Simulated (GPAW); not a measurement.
Consider Ta vacancy in TaC.

```cif
data_structure
_symmetry_space_group_name_H-M 'P 1'
_symmetry_Int_Tables_number 1
_cell_length_a 6.2876
_cell_length_b 6.2876
_cell_length_c 6.2876
_cell_angle_alpha 60.000
_cell_angle_beta 60.000
_cell_angle_gamma 60.000
_cell_volume 175.77
loop_
_atom_site_label
_atom_site_type_symbol
_atom_site_fract_x
_atom_site_fract_y
_atom_site_fract_z
_atom_site_occupancy
Ta1 Ta 0.00000 0.00000 0.50000 1
Ta2 Ta 0.00000 0.50000 0.00000 1
Ta3 Ta 0.50000 0.00000 0.00000 1
Ta4 Ta 0.00000 0.50000 0.50000 1
Ta5 Ta 0.50000 0.00000 0.50000 1
Ta6 Ta 0.50000 0.50000 0.00000 1
Ta7 Ta 0.50000 0.50000 0.50000 1
C8 C 0.25000 0.25000 0.25000 1
C9 C 0.25274 0.25274 0.74726 1
C10 C 0.25274 0.74726 0.25274 1
C11 C 0.74726 0.25274 0.25274 1
C12 C 0.25274 0.74726 0.74726 1
C13 C 0.74726 0.25274 0.74726 1
C14 C 0.74726 0.74726 0.25274 1
C15 C 0.75000 0.75000 0.75000 1
```

Absorber: atom 15, with 6 Ta at 2.22 Å (octahedral). Method: GPAW, PBE, excited-electron core hole (neutral cell), 15-atom cell with 6.3 Å between holes, 4×4×4 k points, dipole transitions, Gaussian full width 0.9 eV up to 4 eV, rising linearly to 3.5 eV at 25 eV, without spin-orbit coupling.

The database entry behind the starting cell differs from later determinations by our own check (0.1 to 0.3 % short, probably kX units), so it need not match the best structure at ambient conditions.

Question: Where do the maxima of the C K edge fall?

Main maxima up to 24 eV above the zero (height): 0.7 eV (1.05), 3.1 eV (2.02), 9.1 eV (1.96) and 12.1 eV (1.28). A K edge sees empty p states; the first features are C p mixed into the empty d states of the Ta neighbours, and the broad ones above probably into the cations' higher empty bands. The total-energy difference is 282.20 eV. The functional leaves an error of a few eV in such absolute values.

The C K spectrum (energy from the lowest empty level; intensity scaled to a mean of 1 over the first 20 eV):

```csv
E (eV),intensity
-2.0,0.00
-1.0,0.00
0.0,0.42
1.0,0.97
2.0,1.46
3.0,1.99
4.0,1.12
5.0,0.69
6.0,0.62
7.0,1.05
8.0,1.86
9.0,1.96
10.0,1.62
11.0,1.17
12.0,1.28
13.0,1.06
14.0,0.66
15.0,0.46
16.0,0.42
17.0,0.42
18.0,0.36
19.0,0.30
20.0,0.30
21.0,0.31
22.0,0.28
23.0,0.27
24.0,0.32
25.0,0.45
26.0,0.62
27.0,0.78
```

The hole lies in one spin channel, while the script sums the empty states of both and takes the lower zero; where the two channels are split, this blurs and shifts the curve. The starting moments shrank to 0.00 μB or less, so this is hardly a magnetic state. In so small a cell the defects form an ordered array, and no site is far from one. The holes are only 6.3 Å apart, so the shape is probably not converged with cell size; no larger cell was run here. The mesh is coarse (0.31 Å⁻¹ between points), so small maxima may be mesh ripples. Lifetime broadening is put in by hand, and intensities beyond about 20 eV depend on it and on the partial waves; weight that the partial waves miss at high energy is lost.

Wall times of the underlying runs (GPAW, PBE, spin-polarised, Ta7C8, 15 atoms, k-mesh 3×3×3, cutoff 400 eV), all on 4 MPI ranks of Intel Xeon 6975P-C (Granite Rapids), shared host:

| run | spectrum's k-mesh | empty bands | core hole | wall time |
| --- | --- | --- | --- | --- |
| SCF | – | – | – | 42 s |
| core-level spectrum | 4×4×4 | 119 | XCH | 2 min |

[Banner, clock and machine lines of the logs are left out without a mark of their own.]

[Logs are printed without paths, hosts, clocks, repeated set-up lines and the standing remarks that a program may print on its own settings, such as how far it seeks lower states.]

[Hosts, paths, dates, database ids (printed as entryN), source tags and the programs' standing remarks are cut or masked in the printed files.]

[Lists of maxima count a maximum above −3 eV only where it reaches 4 % of the highest in the window and stands out from its surroundings by 2 % of it (1.5 % where it reaches 55 %); shoulders and weaker maxima are passed over, and of the rest the first, up to two pre-edge ones and the few strongest are named.]
